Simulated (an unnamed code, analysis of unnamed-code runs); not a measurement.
# Al2ZnS4 (Fd-3m): Al_S, q = 0

Aim: the structure, spin and electronic states of Al_S in Al2ZnS4 (Fd-3m) with charge 0. The model is a cell of 56 host atoms with 1 S taken out and 1 Al put in.

Program: the unnamed code. Level of theory: plane-wave PAW DFT, PBEsol; relaxation and single points of a defect supercell. Results are calculated unless marked as measured.

### 1. The starting structure

The cell holds 56 atoms: 17 Al, 8 Zn and 31 S. Its edges and angles: a = 9.974 Å, b = 9.974 Å, c = 9.974 Å, α = 90.0°, β = 90.0°, γ = 90.0°. It derives from Al2ZnS4 (space group Fd-3m). Nearest the centre at fractional (0.384, 0.616, 0.616): Al26 at 0.00 Å, Zn18 at 2.32 Å, Al12 at 2.41 Å, Al1 at 2.41 Å, Al6 at 2.41 Å, S56 at 3.27 Å, S51 at 3.27 Å, S33 at 3.27 Å.

The host's dielectric constants go in as inputs: 6.54 for the electrons alone, 11.03 with the ions, from a response run on this crystal (DFPT, PBEsol) at that run's own cell.

The cell's shortest repeat is 10.0 Å.

Spin is on, and the cell's moment is fixed at 1 μB.

### 2. Relaxing the atoms, PBEsol

Each atom starts 0.05 Å or so off its site in a random direction: a symmetric start keeps its symmetry, and would miss off-centre moves and Jahn–Teller distortions. Forces are taken at the zone centre alone. The electron count is odd, so at least one spin is unpaired; this run locks the moment at 1 μB.

File q0_M1.relax_smeared/input.yaml:

```yaml
crystal:
  lattice:
    - [9.97351626, 0.0, 0.0]
    - [0.0, 9.97351626, 0.0]
    - [0.0, 0.0, 9.97351626]
  atoms:
    - { symbol: Al, position: [0.375, 0.375, 0.625] }
    - { symbol: Al, position: [0.375, 0.875, 0.125] }
    - { symbol: Al, position: [0.875, 0.375, 0.125] }
    - { symbol: Al, position: [0.875, 0.875, 0.625] }
    - { symbol: Al, position: [0.375, 0.125, 0.875] }
    - { symbol: Al, position: [0.375, 0.625, 0.375] }
    - { symbol: Al, position: [0.875, 0.125, 0.375] }
    - { symbol: Al, position: [0.875, 0.625, 0.875] }
    - { symbol: Al, position: [0.125, 0.125, 0.625] }
    - { symbol: Al, position: [0.125, 0.625, 0.125] }
    - { symbol: Al, position: [0.625, 0.125, 0.125] }
    - { symbol: Al, position: [0.625, 0.625, 0.625] }
    - { symbol: Al, position: [0.125, 0.375, 0.875] }
    - { symbol: Al, position: [0.125, 0.875, 0.375] }
    - { symbol: Al, position: [0.625, 0.375, 0.375] }
    - { symbol: Al, position: [0.625, 0.875, 0.875] }
    - { symbol: Zn, position: [0.25, 0.25, 0.25] }
    - { symbol: Zn, position: [0.25, 0.75, 0.75] }
    - { symbol: Zn, position: [0.75, 0.25, 0.75] }
    - { symbol: Zn, position: [0.75, 0.75, 0.25] }
    - { symbol: Zn, position: [0.0, 0.0, 0.0] }
    - { symbol: Zn, position: [0.0, 0.5, 0.5] }
    - { symbol: Zn, position: [0.5, 0.0, 0.5] }
    - { symbol: Zn, position: [0.5, 0.5, 0.0] }
    - { symbol: S, position: [0.38407402, 0.11592598, 0.11592598] }
    - { symbol: Al, position: [0.38407402, 0.61592598, 0.61592598] }
    - { symbol: S, position: [0.88407402, 0.11592598, 0.61592598] }
    - { symbol: S, position: [0.88407402, 0.61592598, 0.11592598] }
    - { symbol: S, position: [0.36592598, 0.36592598, 0.86592598] }
    - { symbol: S, position: [0.36592598, 0.86592598, 0.36592598] }
    - { symbol: S, position: [0.86592598, 0.36592598, 0.36592598] }
    - { symbol: S, position: [0.86592598, 0.86592598, 0.86592598] }
    - { symbol: S, position: [0.38407402, 0.38407402, 0.38407402] }
    - { symbol: S, position: [0.38407402, 0.88407402, 0.88407402] }
    - { symbol: S, position: [0.88407402, 0.38407402, 0.88407402] }
    - { symbol: S, position: [0.88407402, 0.88407402, 0.38407402] }
    - { symbol: S, position: [0.36592598, 0.13407402, 0.63407402] }
    - { symbol: S, position: [0.36592598, 0.63407402, 0.13407402] }
    - { symbol: S, position: [0.86592598, 0.13407402, 0.13407402] }
    - { symbol: S, position: [0.86592598, 0.63407402, 0.63407402] }
    - { symbol: S, position: [0.13407402, 0.36592598, 0.63407402] }
    - { symbol: S, position: [0.13407402, 0.86592598, 0.13407402] }
    - { symbol: S, position: [0.63407402, 0.36592598, 0.13407402] }
    - { symbol: S, position: [0.63407402, 0.86592598, 0.63407402] }
    - { symbol: S, position: [0.13407402, 0.13407402, 0.86592598] }
    - { symbol: S, position: [0.13407402, 0.63407402, 0.36592598] }
    - { symbol: S, position: [0.63407402, 0.13407402, 0.36592598] }
    - { symbol: S, position: [0.63407402, 0.63407402, 0.86592598] }
    - { symbol: S, position: [0.11592598, 0.38407402, 0.11592598] }
    - { symbol: S, position: [0.11592598, 0.88407402, 0.61592598] }
    - { symbol: S, position: [0.61592598, 0.38407402, 0.61592598] }
    - { symbol: S, position: [0.61592598, 0.88407402, 0.11592598] }
    - { symbol: S, position: [0.11592598, 0.11592598, 0.38407402] }
    - { symbol: S, position: [0.11592598, 0.61592598, 0.88407402] }
    - { symbol: S, position: [0.61592598, 0.11592598, 0.88407402] }
    - { symbol: S, position: [0.61592598, 0.61592598, 0.38407402] }
  host:
    repeats: [1, 1, 1]
    atoms:
      - { symbol: Al, position: [0.375, 0.375, 0.625] }
      - { symbol: Al, position: [0.375, 0.875, 0.125] }
      # ... 54 more atoms of the perfect host
basis:
  ecutwfc: 420
  xc_grid: 2
hamiltonian:
  xc: pbesol
  pseudopotentials: { kind: paw, paw: { folder: soft_1 }, xc_functional: pbe }
kpoints:
  mp_grid: { grid: [1, 1, 1] }
magnetization:
  spin_polarized: true
  initial_magnetization: 1
  spin_locking: { lock_magnetization: hard }
scf:
  occupations: { method: fermi_dirac, width: 0.01 }
  max_iter: 100
output:
  forces: true
  charged_corrections:
    epsilon: 6.54
    static_epsilon: 11.03
    defect_position: [0.384074, 0.615926, 0.615926]
relax:
  f_tol: 0.01
  max_steps: 80
  random_displacement: { amplitude: 0.05, seed: 662 }
checkpoint:
  write: "../q0_M1.relax_smeared.run"
  compress: false
  write_wavefunctions: true
  write_every: 100000
```

Launch:

```
$ dft run input.yaml --threads 4 --pin off --max-ram 7536MiB --backend cpu --events-out ev --progress --plain --runs-dir out
```

Numbers of over 12 decimals in the logs are rounded to 6 here.

The program printed:

```text
[... repeated set-up lines and file paths are left out, and long positions are rounded to six places ...]
Engine: dft, aarch64-unknown-linux-gnu
Pseudopotentials: kind: paw
Pseudopotential: Al, paw, valence charge 3, recommended cutoff 420 eV (normal), soft_1/Al.paw
Pseudopotential: Zn, paw, valence charge 12, recommended cutoff 420 eV (normal), soft_1/Zn.paw
Pseudopotential: S, paw, valence charge 6, recommended cutoff 420 eV (normal), soft_1/S.paw
Functional definition: PBEsol
  exchange = pbesol_x
  correlation = pbesol_c
Crystal: 56 atoms, lattice volume = 992.076 Å³
Basis set: ecut = 420 eV, 19381 PW (Γ), exchange–correlation on 144×144×144 points (8 copies of the dense FFT grid, shifted against one another)
Bands: 223, of which v1, the nominal top of the filled ones, is band 167 counted from 1 (166 counted from 0)
Symmetry: 1 space group operations
k-points: 1
Non-local potential: Al, projectors of the file, l = 0: 2, l = 1: 2, l = 2: 1
Non-local potential: Zn, projectors of the file, l = 0: 2, l = 1: 2, l = 2: 3, l = 3: 1
Non-local potential: S, projectors of the file, l = 0: 2, l = 1: 2, l = 2: 1
PAW form: soft (Blöchl's): semilocal exchange-correlation on the pseudo side does not see the compensation charge
PAW frozen core: Al, regenerated for the run's functional, and the local potential with it (the file was generated under x = pbe(κ = 0.804, μ = 0.219515), c = pbe(β = 0.066725))
PAW frozen core: Zn, regenerated for the run's functional, and the local potential with it (the file was generated under x = pbe(κ = 0.804, μ = 0.219515), c = pbe(β = 0.066725))
PAW frozen core: S, regenerated for the run's functional, and the local potential with it (the file was generated under x = pbe(κ = 0.804, μ = 0.219515), c = pbe(β = 0.066725))
PAW one-centre angular grid: Al, 110 points (default); XC on 64 Gauss nodes
PAW one-centre angular grid: Zn, 590 points (default); XC on 64 Gauss nodes
PAW one-centre angular grid: S, 110 points (default); XC on 64 Gauss nodes
Initial density: superposition of atomic densities (chi_scale 0.1, normalization cell, long waves kept (reshape's long-wave potential 0.24 eV rms))
Starting moments: Σ|m| = 1 μB on 56 of 56 sites
Initial wavefunctions: pseudopotential atomic-orbital guess
Functional: x = pbesol(κ = 0.804, μ = 0.123457), c = pbesol(β = 0.046)
SCF iter   1: F=—  HF=-62653.989368 eV  |F-HF|=—  |Δ(HF+E_count)|=         —  Δρ=2.50e-2 (↑2.46e-2 ↓2.50e-2)  dr2=2.46e1  dr2_m=3.78e-2  M=1.000 μB ∫|m|=1.009 μB  β_m=0.30  ethr=3.10e-3  ⟨swp⟩=11.0  Hψ=2748  notcnv=0  defer=24
preconditioner: auto → Resta (q_TF=auto, 2.274 Å⁻¹)  ε∞=4.9  [insulator: Δε(μ)=0.027 eV  Ē_g=10.936 eV  σ=0.010 eV  W_gap=0.59  n_scr=202 (ndim 8)  ℏωp=21.5 eV  f_vac=0.000  D(μ)=32.83/eV (n_scr^D=250)  ε∞_Penn≈4.9]
spin=Collinear: Resta preconditioning applied to the charge; magnetization (m = ρ↑ − ρ↓) channel mixes plain (no charge-response kernel on spin).
SCF iter   2: F=—  HF=-62649.793842 eV  |F-HF|=—  |Δ(HF+E_count)|=    4.20e0  Δρ=1.49e-2 (↑1.48e-2 ↓1.49e-2)  dr2=9.70e0  dr2_m=2.48e-2  M=1.000 μB ∫|m|=1.015 μB  β_m=0.50  ethr=3.10e-3  ⟨swp⟩=2.5  Hψ=798  notcnv=0  defer=100
SCF iter   3: F=—  HF=-62647.290107 eV  |F-HF|=—  |Δ(HF+E_count)|=    2.50e0  Δρ=6.90e-3 (↑6.90e-3 ↓5.85e-3)  dr2=1.83e0  dr2_m=4.68e-2  M=1.000 μB ∫|m|=1.825 μB  β_m=0.51  ethr=2.91e-3  ⟨swp⟩=3.5  Hψ=800  notcnv=0  defer=100
SCF iter   4: F=—  HF=-62647.190620 eV  |F-HF|=—  |Δ(HF+E_count)|=   9.95e-2  Δρ=3.82e-3 (↑3.82e-3 ↓2.62e-3)  dr2=6.46e-1  dr2_m=1.07e-2  M=1.000 μB ∫|m|=1.516 μB  β_m=0.50  ethr=5.51e-4  ⟨swp⟩=2.5  Hψ=694  notcnv=0  defer=100
SCF iter   5: F=—  HF=-62647.160387 eV  |F-HF|=—  |Δ(HF+E_count)|=   3.02e-2  Δρ=2.25e-3 (↑2.25e-3 ↓1.78e-3)  dr2=7.60e-2  dr2_m=1.44e-2  M=1.000 μB ∫|m|=1.963 μB  β_m=0.68  ethr=1.94e-4  ⟨swp⟩=2.5  Hψ=629  notcnv=0  defer=100
SCF iter   6: F=—  HF=-62647.217192 eV  |F-HF|=—  |Δ(HF+E_count)|=   5.68e-2  Δρ=9.89e-4 (↑7.94e-4 ↓9.89e-4)  dr2=1.51e-2  dr2_m=3.96e-3  M=1.000 μB ∫|m|=2.071 μB  β_m=0.68  ethr=2.28e-5  ⟨swp⟩=3.0  Hψ=723  notcnv=0  defer=100
SCF iter   7: F=—  HF=-62647.224778 eV  |F-HF|=—  |Δ(HF+E_count)|=   7.59e-3  Δρ=7.48e-4 (↑6.13e-4 ↓7.48e-4)  dr2=5.08e-3  dr2_m=3.03e-3  M=1.000 μB ∫|m|=2.061 μB  β_m=0.77  ethr=4.52e-6  ⟨swp⟩=2.5  Hψ=715  notcnv=0  defer=100
SCF iter   8: F=—  HF=-62647.234173 eV  |F-HF|=—  |Δ(HF+E_count)|=   9.40e-3  Δρ=6.17e-4 (↑6.17e-4 ↓5.71e-4)  dr2=4.12e-3  dr2_m=2.29e-3  M=1.000 μB ∫|m|=2.045 μB  β_m=0.89  ethr=1.53e-6  ⟨swp⟩=3.0  Hψ=794  notcnv=0  defer=100
SCF iter   9: F=—  HF=-62647.245279 eV  |F-HF|=—  |Δ(HF+E_count)|=   1.11e-2  Δρ=4.14e-4 (↑4.14e-4 ↓3.71e-4)  dr2=2.43e-3  dr2_m=1.21e-3  M=1.000 μB ∫|m|=2.047 μB  β_m=0.94  ethr=1.24e-6  ⟨swp⟩=3.0  Hψ=943  notcnv=0  defer=100
SCF iter  10: F=—  HF=-62647.255139 eV  |F-HF|=—  |Δ(HF+E_count)|=   9.86e-3  Δρ=3.37e-4 (↑1.35e-4 ↓3.37e-4)  dr2=5.17e-3  dr2_m=1.37e-4  M=1.000 μB ∫|m|=2.103 μB  β_m=0.95  ethr=7.31e-7  ⟨swp⟩=4.0  Hψ=978  notcnv=0  defer=100
SCF iter  11: F=—  HF=-62647.255151 eV  |F-HF|=—  |Δ(HF+E_count)|=   1.16e-5  Δρ=2.03e-4 (↑1.25e-4 ↓2.03e-4)  dr2=2.41e-3  dr2_m=6.37e-5  M=1.000 μB ∫|m|=2.104 μB  β_m=0.97  ethr=7.31e-7  ⟨swp⟩=2.0  Hψ=704  notcnv=0  defer=100
SCF iter  12: F=—  HF=-62647.255108 eV  |F-HF|=—  |Δ(HF+E_count)|=   4.32e-5  Δρ=1.23e-4 (↑1.23e-4 ↓9.83e-5)  dr2=9.59e-4  dr2_m=4.25e-6  M=1.000 μB ∫|m|=2.110 μB  β_m=0.99  ethr=7.23e-7  ⟨swp⟩=2.5  Hψ=629  notcnv=0  defer=100
SCF iter  13: F=—  HF=-62647.255043 eV  |F-HF|=—  |Δ(HF+E_count)|=   6.52e-5  Δρ=1.43e-4 (↑1.43e-4 ↓1.16e-4)  dr2=6.09e-4  dr2_m=1.44e-5  M=1.000 μB ∫|m|=2.111 μB  β_m=0.75  ethr=2.88e-7  ⟨swp⟩=2.0  Hψ=617  notcnv=0  defer=100
SCF iter  14: F=—  HF=-62647.254941 eV  |F-HF|=—  |Δ(HF+E_count)|=   1.02e-4  Δρ=4.43e-5 (↑4.43e-5 ↓2.10e-5)  dr2=3.25e-5  dr2_m=6.03e-6  M=1.000 μB ∫|m|=2.103 μB  β_m=0.88  ethr=1.83e-7  ⟨swp⟩=2.0  Hψ=617  notcnv=0  defer=100
SCF iter  15: F=—  HF=-62647.254997 eV  |F-HF|=—  |Δ(HF+E_count)|=   5.62e-5  Δρ=2.14e-5 (↑1.43e-5 ↓2.14e-5)  dr2=2.97e-5  dr2_m=4.30e-7  M=1.000 μB ∫|m|=2.095 μB  β_m=0.82  ethr=9.75e-9  ⟨swp⟩=3.0  Hψ=951  notcnv=0  defer=100
SCF iter  16: F=—  HF=-62647.254995 eV  |F-HF|=—  |Δ(HF+E_count)|=   2.27e-6  Δρ=1.10e-5 (↑9.26e-6 ↓1.10e-5)  dr2=4.18e-6  dr2_m=8.99e-8  M=1.000 μB ∫|m|=2.096 μB  β_m=0.72  ethr=8.92e-9  ⟨swp⟩=2.0  Hψ=617  notcnv=0  defer=100
SCF iter  17: F=-62647.254994 eV  HF=-62647.254994 eV  |F-HF|=4.57e-7  |Δ(HF+E_count)|=   5.62e-7  Δρ=3.81e-6 (↑3.75e-6 ↓3.81e-6)  dr2=3.39e-7  dr2_m=9.55e-9  M=1.000 μB ∫|m|=2.097 μB  ethr=7.51e-10  ⟨swp⟩=4.0  Hψ=1382  notcnv=0
[...]
relax step   7: F+E_penalty+E_count = -62649.03421025 eV  Δ(F+E_penalty+E_count) = -5.999e-2 eV  max|allowed force component| = 1.559e-1 eV/Å  Δτ_max = 0.1956 Å  (7 SCF iters, dr2 threshold 8.80e-6 eV, accepted)
relax step   8: F+E_penalty+E_count = -62649.08030681 eV  Δ(F+E_penalty+E_count) = -4.610e-2 eV  max|allowed force component| = 1.346e-1 eV/Å  Δτ_max = 0.1951 Å  (6 SCF iters, dr2 threshold 1.98e-5 eV, accepted)
relax step   9: F+E_penalty+E_count = -62649.09028661 eV  Δ(F+E_penalty+E_count) = -9.980e-3 eV  max|allowed force component| = 1.413e-1 eV/Å  Δτ_max = 0.1959 Å  (6 SCF iters, dr2 threshold 1.35e-5 eV, accepted)
relax step  10: F+E_penalty+E_count = -62649.07121673 eV  Δ(F+E_penalty+E_count) = +1.907e-2 eV  max|allowed force component| = 1.970e-1 eV/Å  Δτ_max = 0.0958 Å  (7 SCF iters, dr2 threshold 1.49e-5 eV, rejected (line search))
relax step  11: F+E_penalty+E_count = -62649.10096090 eV  Δ(F+E_penalty+E_count) = -1.067e-2 eV  max|allowed force component| = 4.208e-2 eV/Å  Δτ_max = 0.0462 Å  (9 SCF iters, accepted)
relax step  12: F+E_penalty+E_count = -62649.10089055 eV  Δ(F+E_penalty+E_count) = +7.035e-5 eV  max|allowed force component| = 4.087e-2 eV/Å  Δτ_max = 0.0207 Å  (8 SCF iters, dr2 threshold 1.57e-7 eV, rejected (line search))
relax step  13: F+E_penalty+E_count = -62649.10178843 eV  Δ(F+E_penalty+E_count) = -8.275e-4 eV  max|allowed force component| = 1.580e-2 eV/Å  Δτ_max = 0.0103 Å  (8 SCF iters, accepted)
SCF iter   1: F=—  HF=-62649.101383 eV  |F-HF|=—  |Δ(HF+E_count)|=         —  Δρ=7.94e-5 (↑6.94e-5 ↓7.94e-5)  dr2=2.05e-4  dr2_m=1.81e-6  M=1.000 μB ∫|m|=1.143 μB  β_m=0.30  ethr=6.00e-7  ⟨swp⟩=5.0  Hψ=1174  notcnv=0  defer=100
SCF iter   2: F=—  HF=-62649.101353 eV  |F-HF|=—  |Δ(HF+E_count)|=   3.04e-5  Δρ=5.64e-5 (↑4.98e-5 ↓5.64e-5)  dr2=9.36e-5  dr2_m=9.24e-7  M=1.000 μB ∫|m|=1.143 μB  β_m=0.63  ethr=6.16e-8  ⟨swp⟩=2.0  Hψ=650  notcnv=0  defer=100
SCF iter   3: F=—  HF=-62649.101930 eV  |F-HF|=—  |Δ(HF+E_count)|=   5.77e-4  Δρ=9.24e-6 (↑8.03e-6 ↓9.24e-6)  dr2=2.26e-6  dr2_m=6.04e-8  M=1.000 μB ∫|m|=1.143 μB  β_m=0.65  ethr=2.81e-8  ⟨swp⟩=2.0  Hψ=617  notcnv=0  defer=100
SCF iter   4: F=—  HF=-62649.101930 eV  |F-HF|=—  |Δ(HF+E_count)|=   3.41e-9  Δρ=5.93e-6 (↑5.93e-6 ↓5.61e-6)  dr2=8.13e-7  dr2_m=2.09e-8  M=1.000 μB ∫|m|=1.143 μB  β_m=0.61  ethr=6.80e-10  ⟨swp⟩=2.5  Hψ=670  notcnv=0  defer=100
iter 5 did not close the SCF: its close was put off for a magnetic moment that had not settled (scf_convergence_deferred on its scf_iter line)
SCF iter   5: F=-62649.101930 eV  HF=-62649.101930 eV  |F-HF|=4.87e-8  |Δ(HF+E_count)|=   1.56e-7  Δρ=1.97e-6 (↑1.74e-6 ↓1.97e-6)  dr2=9.21e-8  dr2_m=7.92e-9  M=1.000 μB ∫|m|=1.143 μB  β_m=0.64  ethr=3.00e-11  ⟨swp⟩=3.5  Hψ=1736  notcnv=0
iter 6 did not close the SCF: its close was put off for a magnetic moment that had not settled (scf_convergence_deferred on its scf_iter line)
SCF iter   6: F=-62649.101930 eV  HF=-62649.101930 eV  |F-HF|=3.10e-9  |Δ(HF+E_count)|=   5.25e-9  Δρ=6.91e-7 (↑6.09e-7 ↓6.91e-7)  dr2=1.12e-8  dr2_m=2.08e-9  M=1.000 μB ∫|m|=1.143 μB  β_m=0.82  ethr=2.77e-11  ⟨swp⟩=2.0  Hψ=1384  notcnv=0
SCF iter   7: F=-62649.101930 eV  HF=-62649.101930 eV  |F-HF|=1.31e-10  |Δ(HF+E_count)|=   8.67e-9  Δρ=2.13e-7 (↑1.76e-7 ↓2.13e-7)  dr2=1.03e-9  dr2_m=1.99e-10  M=1.000 μB ∫|m|=1.143 μB  ethr=3.36e-12  ⟨swp⟩=1.0  Hψ=1124  notcnv=0
SCF 14 converged in 7 iterations: F = -62649.101930 eV  dr2 = 1.03e-9
relax step  14: F+E_penalty+E_count = -62649.10193022 eV  Δ(F+E_penalty+E_count) = -1.418e-4 eV  max|allowed force component| = 3.699e-3 eV/Å  Δτ_max = 0.0062 Å  (7 SCF iters, accepted)
NSCF: frozen V_eff on 1 k-points
the band table was solved once a step of the walk had ended and its energy, with any forces and stress, was formed, with the checks that follow a solve (2262 applications of the Hamiltonian). They found nothing against the state; [...]
SCF converged after 7 iterations
Stability checked in part: among states of this total moment the steps that led to this state did not find it unstable. No probe was made; neither looks for a lower state of another moment (fixed_total_moment; see scf.lower_state_search)
Magnetization: 1.0000 μB (167.0000 up, 166.0000 down)
Absolute magnetization: 1.1462 μB (∫|ρ↑−ρ↓|, with the PAW one-centre terms)
Spin contamination: 0.0033 ħ² per cell (⟨S²⟩ above its minimum at these occupations)
Per-site moments (μB) at R_I (Å): [(-0.00115989, 0.949686), (-0.0014024, 0.964488), (-0.00125731, 0.988596), [... 53 left out ...]
Free energy (F): -62649.101930 eV
Harris-Foulkes:  -62649.101930 eV  (|F-HF|=1.31e-10)
Internal energy: -62649.101930 eV  (E = F + TS)
E sigma→0 (E₀):  -62649.101930 eV
Fermi energy:    8.289757 (↑ 8.366847, ↓ 8.073527) eV
--- Per-component energies (eV) ---
  E_band       = 308.833850
  E_kinetic    = 4923.360873
  E_local      = -22361.908849  (includes V_loc(G=0)·N_el)
  E_nonlocal   = 7795.976597
  E_hartree    = 8589.479222
  E_xc         = -4021.552113
  E_vxc        = -3517.190926  (∫ρ·V_xc dr)
  E_paw        = -41000.346442  (= ΣΔE_a)
  E_vpaw       = -3710.360684  (= ΣTr[D̂ρ^β])
  E_aug_tail   = -0.002004  (compensation charges beyond the density's cutoff)
  E_ewald      = -16582.733856
  E_core_change = 8.624641  (= ΣΔE_core)
  E_smearing   = -0.000000  (= −TS)
  E_closure    = -0.000000  (closes the sum)
  Σ components = -62649.101930   (vs F -62649.101930, Δ=0.00e0)
--- Forces (eV/Å), atoms counted from 1 ---
  atom   1  Al    -0.00010486    -0.00010067     0.00019157
  atom   2  Al    -0.00028590    -0.00044091     0.00053944
  [... 3 atoms left out ...]
  atom   6  Al    -0.00035188    -0.00055664    -0.00276982
  [... 5 atoms left out ...]
  atom  12  Al     0.00274859    -0.00117775     0.00029670
  [... 5 atoms left out ...]
  atom  18  Zn     0.00193009     0.00063326    -0.00188866
  [... 7 atoms left out ...]
  atom  26  Al    -0.00361472     0.00144245     0.00369869
  [... 6 atoms left out ...]
  atom  33  S     -0.00019358     0.00108915     0.00027603
  [... 10 atoms left out ...]
  atom  44  S     -0.00035969     0.00019710    -0.00041639
  [... 3 atoms left out ...]
  atom  48  S      0.00041646    -0.00115083    -0.00012254
  [... 2 atoms left out ...]
  atom  51  S     -0.00064332     0.00005481    -0.00052260
  [... 4 atoms left out ...]
  atom  56  S     -0.00089888    -0.00016590     0.00032130
  max |Σ_I F_I| component: 4.31e-6 eV/Å
--- Band table (eV) ---
  k-point 0 ↑: bands = ["-7.7199", "-6.9818", "-6.9813", "-6.9248", [... 215 left out ...] "13.4354", "13.4565", "13.4889", "13.5135"]
  k-point 0 ↓: bands = ["-7.7092", "-6.9755", "-6.9720", "-6.9177", [... 215 left out ...] "13.4603", "13.4714", "13.5061", "13.5482"]
--- Relaxed structure (14 steps of the walk, 12 accepted, 0 SCFs on fresh bases) ---
  F+E_penalty+E_count = -62649.10193022 eV   max|allowed force component| = 3.699e-3 eV/Å
  atoms:
    - { symbol: Al, position: [0.373048, 0.350013, 0.627131] }
    - { symbol: Al, position: [0.375443, 0.875706, 0.136586] }
    [... 3 atoms left out ...]
    - { symbol: Al, position: [0.383100, 0.599559, 0.361753] }
    [... 5 atoms left out ...]
    - { symbol: Al, position: [0.638417, 0.599671, 0.617078] }
    [... 5 atoms left out ...]
    - { symbol: Zn, position: [0.246046, 0.761962, 0.754119] }
    [... 7 atoms left out ...]
    - { symbol: Al, position: [0.415294, 0.728998, 0.584715] }
    [... 6 atoms left out ...]
    - { symbol: S, position: [0.385655, 0.368908, 0.390848] }
    [... 10 atoms left out ...]
    - { symbol: S, position: [0.616023, 0.871214, 0.636058] }
    [... 3 atoms left out ...]
    - { symbol: S, position: [0.630864, 0.632739, 0.863067] }
    [... 2 atoms left out ...]
    - { symbol: S, position: [0.609324, 0.369005, 0.614549] }
    [... 4 atoms left out ...]
    - { symbol: S, position: [0.628013, 0.605347, 0.372199] }
```

The job ended after 2.6 min (4 threads of Arm Neoverse V1, shared host; peak memory 1.6 GiB; 10 min of CPU time).

Step by step:

```csv
step,energy less that of the first step (eV),largest force component (eV/Å)
1,0.0000,2.4909
2,-1.2262,0.8270
3,-1.5667,0.3087
4,-1.5946,0.2070
5,-1.6805,0.1467
6,-1.7192,0.1324
7,-1.7792,0.1559
8,-1.8253,0.1346
9,-1.8353,0.1413
10,-1.8162,0.1970
11,-1.8460,0.0421
12,-1.8459,0.0409
13,-1.8468,0.0158
14,-1.8469,0.0037
```

Relaxation steps 10, 12 were tried and not accepted.

The atoms that moved most (Å, from the sites as typed, ahead of the random displacement, the mean shift of all atoms taken out):

```csv
atom,dx,dy,dz,length
Al26,0.317,1.131,-0.318,1.217
Al6,0.086,-0.250,-0.139,0.299
Al12,0.139,-0.249,-0.086,0.298
Al1,-0.014,-0.246,0.014,0.246
Zn23,0.018,0.215,-0.018,0.216
S56,0.126,-0.102,-0.125,0.205
S30,-0.013,0.057,0.175,0.184
S44,-0.175,0.056,0.013,0.184
```

The largest force component ends at 0.0037 eV/Å, within the tolerance of 0.01 eV/Å. The energy fell by 1.85 eV, counted from the randomly displaced start.

Neighbours of Al26 at the end:

```csv
atom,distance (Å)
Zn18,2.411
S30,2.506
S44,2.506
Al6,2.591
Al12,2.592
Zn23,3.156
S56,3.243
S50,3.540
S34,3.541
```

(Part 1 of 2 ends here.)

[Logs are printed without paths, hosts, clocks, repeated set-up lines and the standing remarks that a program may print on its own settings, such as how far it seeks lower states.]

[Hosts, paths, dates, database ids (printed as entryN), source tags and the programs' standing remarks are cut or masked in the printed files.]

[A defect's name tells the site on which it was built; relaxed atoms can leave that site.]

[For some hosts the program warned that the k-mesh of the response run may be too coarse for force constants and the static dielectric constant; such warnings are not shown here.]
